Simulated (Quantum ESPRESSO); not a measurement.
# Mn3ZnC: which magnetic order is lowest

Does Mn3ZnC prefer parallel or opposed moments, or none?

Method: PBE; plane waves with GBRV 1.5 PBE potentials, no spin-orbit coupling, in Quantum ESPRESSO 7.5.

This is a report of a sequence of runs, with most program output left out.

## 1. Starting point

It takes space group Pm-3m (No. 221, cubic). The conventional cell has a = 3.876 Å, b = 3.876 Å, c = 3.876 Å, α = 90.00°, β = 90.00°, γ = 90.00°. Nearest to Mn lie 2 C at 1.94 Å and 4 Zn at 2.74 Å and 8 Mn at 2.74 Å. Zn has 12 Mn at 2.74 Å nearest. Nearest to C lie 6 Mn at 1.94 Å. Farther neighbours are not listed.

The cell comes from Materials Project 2023-11-01, a database of computed structures, and need not be the stable phase.

## 2. Start 1: ferro +++

The signs are those of the starting moments on the seeded atoms, the atoms that are given a moment.

Input file pw.in:

```
&CONTROL
  calculation = 'scf'
  prefix = 'pwscf'
  outdir = './tmp'
  pseudo_dir = './pseudo'
  disk_io = 'nowf'
/
&SYSTEM
  ibrav = 0
  celldm(1) = 8
  nat = 5
  ntyp = 3
  ecutwfc = 40
  ecutrho = 280
  nbnd = 50
  occupations = 'smearing'
  smearing = 'fd'
  degauss = 0.00367493
  nspin = 2
  starting_magnetization(1) = 0.2333
  starting_magnetization(2) = 0
  starting_magnetization(3) = 0
/
&ELECTRONS
  conv_thr = 1d-08
  electron_maxstep = 150
  mixing_beta = 0.3
/
ATOMIC_SPECIES
Mn     54.9380 mn_pbe_v1.5.uspp.F.UPF
Zn     65.3800 zn_pbe_v1.uspp.F.UPF
C      12.0110 c_pbe_v1.2.uspp.F.UPF
CELL_PARAMETERS alat
   0.9154629394817    0.0000000000000    0.0000000000000
   0.0000000000000    0.9154629394817    0.0000000000000
   0.0000000000000    0.0000000000000    0.9154629394817
ATOMIC_POSITIONS crystal
Mn      0.0000000000    0.5000000000    0.5000000000
Mn      0.5000000000    0.5000000000    0.0000000000
Mn      0.5000000000    0.0000000000    0.5000000000
Zn      0.0000000000    0.0000000000    0.0000000000
C       0.5000000000    0.5000000000    0.5000000000
K_POINTS automatic
8 8 8 0 0 0
```

The run is started by

```bash
$ OMP_NUM_THREADS=1 mpirun -n 4 pw.x -nk 4 -in pw.in > pw.out
```

Run time: 94 s. Hardware: 4 MPI ranks of Intel Xeon at 2.50GHz (Skylake/Cascade Lake), shared host; peak memory 0.48 GiB.

Spin moment in the atom's sphere by atom:

```
atom  spin moment in the atom's sphere (μB)
 Mn1                                   2.12
 Mn2                                   2.12
 Mn3                                   2.12
 Zn4                                  -0.08
  C5                                  -0.18
```

Numbers from this step:

```yaml
smearing_term_ts: 0.01959 eV
magnetization: 7.012 μB
absolute_magnetization: 7.845 μB
final_state: ferromagnetic
```

## 3. Run 2, typed as antiferro q=(0,0,1/2) +−+−+−

This order needs a doubled cell of 10 atoms. The wavevector q is in fractions of the reciprocal vectors of the crystal's primitive cell, as the cells of these inputs are built from it; moments change sign between cells as cos(2π q·R).

Input file pw.in:

```
&CONTROL
  calculation = 'scf'
  prefix = 'pwscf'
  outdir = './tmp'
  pseudo_dir = './pseudo'
  disk_io = 'nowf'
/
&SYSTEM
  ibrav = 0
  celldm(1) = 8
  nat = 10
  ntyp = 4
  ecutwfc = 40
  ecutrho = 280
  nbnd = 85
  occupations = 'smearing'
  smearing = 'fd'
  degauss = 0.00367493
  nspin = 2
  starting_magnetization(1) = 0.2333
  starting_magnetization(2) = -0.2333
  starting_magnetization(3) = 0
  starting_magnetization(4) = 0
/
&ELECTRONS
  conv_thr = 2d-08
  electron_maxstep = 150
  mixing_beta = 0.3
/
ATOMIC_SPECIES
Mn1    54.9380 mn_pbe_v1.5.uspp.F.UPF
Mn2    54.9380 mn_pbe_v1.5.uspp.F.UPF
Zn     65.3800 zn_pbe_v1.uspp.F.UPF
C      12.0110 c_pbe_v1.2.uspp.F.UPF
CELL_PARAMETERS alat
   0.9154629394817    0.0000000000000    0.0000000000000
   0.0000000000000    0.9154629394817    0.0000000000000
   0.0000000000000    0.0000000000000    1.8309258789634
ATOMIC_POSITIONS crystal
Mn1     0.0000000000    0.5000000000    0.2500000000
Mn2     0.0000000000    0.5000000000    0.7500000000
Mn1     0.5000000000    0.5000000000    0.0000000000
Mn2     0.5000000000    0.5000000000    0.5000000000
Mn1     0.5000000000    0.0000000000    0.2500000000
Mn2     0.5000000000    0.0000000000    0.7500000000
Zn      0.0000000000    0.0000000000    0.0000000000
Zn      0.0000000000    0.0000000000    0.5000000000
C       0.5000000000    0.5000000000    0.2500000000
C       0.5000000000    0.5000000000    0.7500000000
K_POINTS automatic
8 8 4 0 0 0
```

It took 21 min on 4 MPI ranks; peak memory 1 GiB; 66 min of CPU time.

Spin moment in the atom's sphere by atom:

```csv
atom,spin moment in the atom's sphere (μB)
Mn1,1.92
Mn2,-1.92
Mn3,1.94
Mn4,-1.94
Mn5,1.92
Mn6,-1.92
Zn7,-0.02
Zn8,0.02
C9,-0.09
C10,0.09
```

This step gave:

```yaml
smearing_term_ts: 0.08751 eV
magnetization: 0 μB
absolute_magnetization: 14.08 μB
final_state: antiferromagnetic
```

## 4. Run 3 (antiferro q=(0,1/2,1/2) +−+−+−)

This order needs a doubled cell of 10 atoms.

Input file pw.in:

```
&CONTROL
  calculation = 'scf'
  prefix = 'pwscf'
  outdir = './tmp'
  pseudo_dir = './pseudo'
  disk_io = 'nowf'
/
&SYSTEM
  ibrav = 0
  celldm(1) = 8
  nat = 10
  ntyp = 4
  ecutwfc = 40
  ecutrho = 280
  nbnd = 85
  occupations = 'smearing'
  smearing = 'fd'
  degauss = 0.00367493
  nspin = 2
  starting_magnetization(1) = 0.2333
  starting_magnetization(2) = -0.2333
  starting_magnetization(3) = 0
  starting_magnetization(4) = 0
/
&ELECTRONS
  conv_thr = 2d-08
  electron_maxstep = 150
  mixing_beta = 0.3
/
ATOMIC_SPECIES
Mn1    54.9380 mn_pbe_v1.5.uspp.F.UPF
Mn2    54.9380 mn_pbe_v1.5.uspp.F.UPF
Zn     65.3800 zn_pbe_v1.uspp.F.UPF
C      12.0110 c_pbe_v1.2.uspp.F.UPF
CELL_PARAMETERS alat
   0.9154629394817    0.0000000000000    0.0000000000000
   0.0000000000000    1.8309258789634    0.0000000000000
   0.0000000000000    0.9154629394817    0.9154629394817
ATOMIC_POSITIONS crystal
Mn1     0.0000000000    0.0000000000    0.5000000000
Mn2     0.0000000000    0.5000000000    0.5000000000
Mn1     0.5000000000    0.2500000000    0.0000000000
Mn2     0.5000000000    0.7500000000    0.0000000000
Mn1     0.5000000000    0.7500000000    0.5000000000
Mn2     0.5000000000    0.2500000000    0.5000000000
Zn      0.0000000000    0.0000000000    0.0000000000
Zn      0.0000000000    0.5000000000    0.0000000000
C       0.5000000000    0.0000000000    0.5000000000
C       0.5000000000    0.5000000000    0.5000000000
K_POINTS automatic
8 4 8 0 0 0
```

Elapsed: 20 min, on 4 MPI ranks; peak memory 1.2 GiB.

Spin moment in the atom's sphere by atom:

```csv
atom,spin moment in the atom's sphere (μB)
Mn1,2.29
Mn2,-2.29
Mn3,1.83
Mn4,-1.83
Mn5,1.83
Mn6,-1.83
Zn7,0.00
Zn8,0.00
C9,-0.04
C10,0.04
```

Read from the output:

```yaml
smearing_term_ts: 0.06731 eV
magnetization: 0 μB
absolute_magnetization: 14.48 μB
final_state: antiferromagnetic
```

## 5. Run 4 (antiferro q=(0,0,1/2) +−+−−+)

This order needs a doubled cell of 10 atoms.

Input file pw.in:

```
&CONTROL
  calculation = 'scf'
  prefix = 'pwscf'
  outdir = './tmp'
  pseudo_dir = './pseudo'
  disk_io = 'nowf'
/
&SYSTEM
  ibrav = 0
  celldm(1) = 8
  nat = 10
  ntyp = 4
  ecutwfc = 40
  ecutrho = 280
  nbnd = 85
  occupations = 'smearing'
  smearing = 'fd'
  degauss = 0.00367493
  nspin = 2
  starting_magnetization(1) = 0.2333
  starting_magnetization(2) = -0.2333
  starting_magnetization(3) = 0
  starting_magnetization(4) = 0
/
&ELECTRONS
  conv_thr = 2d-08
  electron_maxstep = 150
  mixing_beta = 0.3
/
ATOMIC_SPECIES
Mn1    54.9380 mn_pbe_v1.5.uspp.F.UPF
Mn2    54.9380 mn_pbe_v1.5.uspp.F.UPF
Zn     65.3800 zn_pbe_v1.uspp.F.UPF
C      12.0110 c_pbe_v1.2.uspp.F.UPF
CELL_PARAMETERS alat
   0.9154629394817    0.0000000000000    0.0000000000000
   0.0000000000000    0.9154629394817    0.0000000000000
   0.0000000000000    0.0000000000000    1.8309258789634
ATOMIC_POSITIONS crystal
Mn1     0.0000000000    0.5000000000    0.2500000000
Mn2     0.0000000000    0.5000000000    0.7500000000
Mn1     0.5000000000    0.5000000000    0.0000000000
Mn2     0.5000000000    0.5000000000    0.5000000000
Mn2     0.5000000000    0.0000000000    0.2500000000
Mn1     0.5000000000    0.0000000000    0.7500000000
Zn      0.0000000000    0.0000000000    0.0000000000
Zn      0.0000000000    0.0000000000    0.5000000000
C       0.5000000000    0.5000000000    0.2500000000
C       0.5000000000    0.5000000000    0.7500000000
K_POINTS automatic
8 8 4 0 0 0
```

It took 12 min on 4 MPI ranks; peak memory 1 GiB.

Read from the output:

| Item | Value |
| --- | --- |
| smearing term TS | 0.06466 eV |
| magnetization | 0 μB |
| absolute magnetization | 14.61 μB |
| final state | antiferromagnetic |
| largest moment | 2.139 μB |

## 6. Start 5: ferri ++−

Input file pw.in:

```
&CONTROL
  calculation = 'scf'
  prefix = 'pwscf'
  outdir = './tmp'
  pseudo_dir = './pseudo'
  disk_io = 'nowf'
/
&SYSTEM
  ibrav = 0
  celldm(1) = 8
  nat = 5
  ntyp = 4
  ecutwfc = 40
  ecutrho = 280
  nbnd = 47
  occupations = 'smearing'
  smearing = 'fd'
  degauss = 0.00367493
  nspin = 2
  starting_magnetization(1) = 0.2333
  starting_magnetization(2) = -0.2333
  starting_magnetization(3) = 0
  starting_magnetization(4) = 0
/
&ELECTRONS
  conv_thr = 1d-08
  electron_maxstep = 150
  mixing_beta = 0.3
/
ATOMIC_SPECIES
Mn1    54.9380 mn_pbe_v1.5.uspp.F.UPF
Mn2    54.9380 mn_pbe_v1.5.uspp.F.UPF
Zn     65.3800 zn_pbe_v1.uspp.F.UPF
C      12.0110 c_pbe_v1.2.uspp.F.UPF
CELL_PARAMETERS alat
   0.9154629394817    0.0000000000000    0.0000000000000
   0.0000000000000    0.9154629394817    0.0000000000000
   0.0000000000000    0.0000000000000    0.9154629394817
ATOMIC_POSITIONS crystal
Mn1     0.0000000000    0.5000000000    0.5000000000
Mn1     0.5000000000    0.5000000000    0.0000000000
Mn2     0.5000000000    0.0000000000    0.5000000000
Zn      0.0000000000    0.0000000000    0.0000000000
C       0.5000000000    0.5000000000    0.5000000000
K_POINTS automatic
8 8 8 0 0 0
```

The job ended after 4.4 min (4 MPI ranks; peak memory 0.58 GiB).

Read from the output:

- smearing term TS: 0.04167 eV
- magnetization: 0.849 μB
- absolute magnetization: 6.548 μB
- final state: ferrimagnetic
- largest moment: 2.257 μB

## 7. Run 6, typed as antiferro q=(1/2,1/2,1/2) +−+−+−

The cell is doubled to 10 atoms to hold this order.

Input file pw.in:

```
&CONTROL
  calculation = 'scf'
  prefix = 'pwscf'
  outdir = './tmp'
  pseudo_dir = './pseudo'
  disk_io = 'nowf'
/
&SYSTEM
  ibrav = 0
  celldm(1) = 8
  nat = 10
  ntyp = 4
  ecutwfc = 40
  ecutrho = 280
  nbnd = 85
  occupations = 'smearing'
  smearing = 'fd'
  degauss = 0.00367493
  nspin = 2
  starting_magnetization(1) = 0.2333
  starting_magnetization(2) = -0.2333
  starting_magnetization(3) = 0
  starting_magnetization(4) = 0
/
&ELECTRONS
  conv_thr = 2d-08
  electron_maxstep = 150
  mixing_beta = 0.3
/
ATOMIC_SPECIES
Mn1    54.9380 mn_pbe_v1.5.uspp.F.UPF
Mn2    54.9380 mn_pbe_v1.5.uspp.F.UPF
Zn     65.3800 zn_pbe_v1.uspp.F.UPF
C      12.0110 c_pbe_v1.2.uspp.F.UPF
CELL_PARAMETERS alat
   1.8309258789634    0.0000000000000    0.0000000000000
   0.9154629394817    0.9154629394817    0.0000000000000
   0.9154629394817    0.0000000000000    0.9154629394817
ATOMIC_POSITIONS crystal
Mn1     0.5000000000    0.5000000000    0.5000000000
Mn2     0.0000000000    0.5000000000    0.5000000000
Mn1     0.0000000000    0.5000000000    0.0000000000
Mn2     0.5000000000    0.5000000000    0.0000000000
Mn1     0.0000000000    0.0000000000    0.5000000000
Mn2     0.5000000000    0.0000000000    0.5000000000
Zn      0.0000000000    0.0000000000    0.0000000000
Zn      0.5000000000    0.0000000000    0.0000000000
C       0.7500000000    0.5000000000    0.5000000000
C       0.2500000000    0.5000000000    0.5000000000
K_POINTS automatic
4 8 8 0 0 0
```

It took 14 min on 4 MPI ranks; peak memory 0.98 GiB; 54 min of CPU time.

Read from the output:

```yaml
smearing_term_ts: 0.09700 eV
magnetization: -0.013 μB
absolute_magnetization: 12.60 μB
final_state: antiferromagnetic
largest_moment: 1.740 μB
```

## 8. Start 7: no spin polarisation

Input file pw.in:

```
&CONTROL
  calculation = 'scf'
  prefix = 'pwscf'
  outdir = './tmp'
  pseudo_dir = './pseudo'
  disk_io = 'nowf'
/
&SYSTEM
  ibrav = 0
  celldm(1) = 8
  nat = 5
  ntyp = 3
  ecutwfc = 40
  ecutrho = 280
  nbnd = 45
  occupations = 'smearing'
  smearing = 'fd'
  degauss = 0.00367493
/
&ELECTRONS
  conv_thr = 1d-08
  electron_maxstep = 150
  mixing_beta = 0.3
/
ATOMIC_SPECIES
Mn     54.9380 mn_pbe_v1.5.uspp.F.UPF
Zn     65.3800 zn_pbe_v1.uspp.F.UPF
C      12.0110 c_pbe_v1.2.uspp.F.UPF
CELL_PARAMETERS alat
   0.9154629394817    0.0000000000000    0.0000000000000
   0.0000000000000    0.9154629394817    0.0000000000000
   0.0000000000000    0.0000000000000    0.9154629394817
ATOMIC_POSITIONS crystal
Mn      0.0000000000    0.5000000000    0.5000000000
Mn      0.5000000000    0.5000000000    0.0000000000
Mn      0.5000000000    0.0000000000    0.5000000000
Zn      0.0000000000    0.0000000000    0.0000000000
C       0.5000000000    0.5000000000    0.5000000000
K_POINTS automatic
8 8 8 0 0 0
```

Wall time 35 s (4 MPI ranks); peak memory 0.4 GiB; 2.3 min of CPU time.

This step gave:

```
smearing term TS : 0.07752 eV
final state      : non-magnetic (no spin polarisation)
```

## 9. A faulty input

As a test, an input with a fault in it is run.

Input file pw.in:

```
&CONTROL
  calculation = 'scf'
  prefix = 'pwscf'
  outdir = './tmp'
  pseudo_dir = './pseudo'
  disk_io = 'nowf'
/
&SYSTEM
  ibrav = 0
  nat = 5
  ntyp = 3
  ecutwfc = 40
  ecutrho = 280
  nbnd = 50
  occupations = 'smearing'
  smearing = 'fd'
  degauss = 0.00367493
  nspin = 2
  starting_magnetization(1) = 0.2333
  starting_magnetization(2) = 0
  starting_magnetization(3) = 0
/
&ELECTRONS
  conv_thr = 1d-08
  electron_maxstep = 2
  mixing_beta = 0.3
/
ATOMIC_SPECIES
Mn     54.9380 mn_pbe_v1.5.uspp.F.UPF
Zn     65.3800 zn_pbe_v1.uspp.F.UPF
C      12.0110 c_pbe_v1.2.uspp.F.UPF
CELL_PARAMETERS angstrom
   3.8755370000    0.0000000000    0.0000000000
   0.0000000000    3.8755370000    0.0000000000
   0.0000000000    0.0000000000    3.8755370000
ATOMIC_POSITIONS crystal
Mn      0.0000000000    0.5000000000    0.5000000000
Mn      0.5000000000    0.5000000000    0.0000000000
Mn      0.5000000000    0.0000000000    0.5000000000
Zn      0.0000000000    0.0000000000    0.0000000000
C       0.5000000000    0.5000000000    0.5000000000
K_POINTS automatic
8 8 8 0 0 0
```

Run time: 16 s. Hardware: 4 MPI ranks; peak memory 0.47 GiB.

The fault put into the input: too few SCF iterations.

## 10. Energies of the orders

An order is kept where moments of 0.15 μB or more survive with the typed signs; meshes match where a doubled cell samples the same k points as the first cell.

Ferrimagnetic means that a moment over 0.15 μB on a transition or rare-earth metal, induced ones included, opposes the net moment. Orders:

| start | final state | typed order kept | energy over the lowest (meV a seeded atom) | largest site moment (μB) | net moment (μB a cell of the first run) | mesh matched | CPU time (s) |
| --- | --- | --- | --- | --- | --- | --- | --- |
| ferro +++ | ferromagnetic | yes | 0 | 2.124 | 7.012 | yes | 337.2 |
| antiferro q=(0,0,1/2) +-+-+- | antiferromagnetic | yes | 56.52 | 1.937 | 6.36e-4 | yes | 3941 |
| antiferro q=(0,1/2,1/2) +-+-+- | antiferromagnetic | yes | 46.44 | 2.289 | 0 | yes | 4592 |
| antiferro q=(0,0,1/2) +-+--+ | antiferromagnetic | yes | 46.27 | 2.139 | 0 | yes | 2857 |
| ferri ++- | ferrimagnetic | yes | 78.04 | 2.257 | 0.8492 | yes | 1014 |
| antiferro q=(1/2,1/2,1/2) +-+-+- | antiferromagnetic | yes | 66.42 | 1.74 | 0.006279 | yes | 3241 |
| no spin polarisation | non-magnetic | - | 313.7 | 0 | 0 | yes | 136.6 |

## 11. Summary of results

```json
{
  "lowest state found": "ferromagnetic (from ferro +++)",
  "largest site moment": "2.12 μB",
  "next state with moments": "antiferromagnetic, 46.3 meV a seeded atom higher",
  "state without moments": "314 meV a seeded atom higher"
}
```

**Reading.** This is the lowest of 7 collinear or spinless starts, no proof of the ground state.

[Logs and program files are shortened in this print: banners, set-up blocks, solver, clock and traceback lines can be left out without a mark of their own.]

[Logs are printed without paths, hosts, clocks, repeated set-up lines and the standing remarks that a program may print on its own settings, such as how far it seeks lower states.]

[Hosts, paths, dates, database ids (printed as entryN), source tags and the programs' standing remarks are cut or masked in the printed files.]

[Where a cell is said to come from a database of computed structures, the database is the Materials Project.]
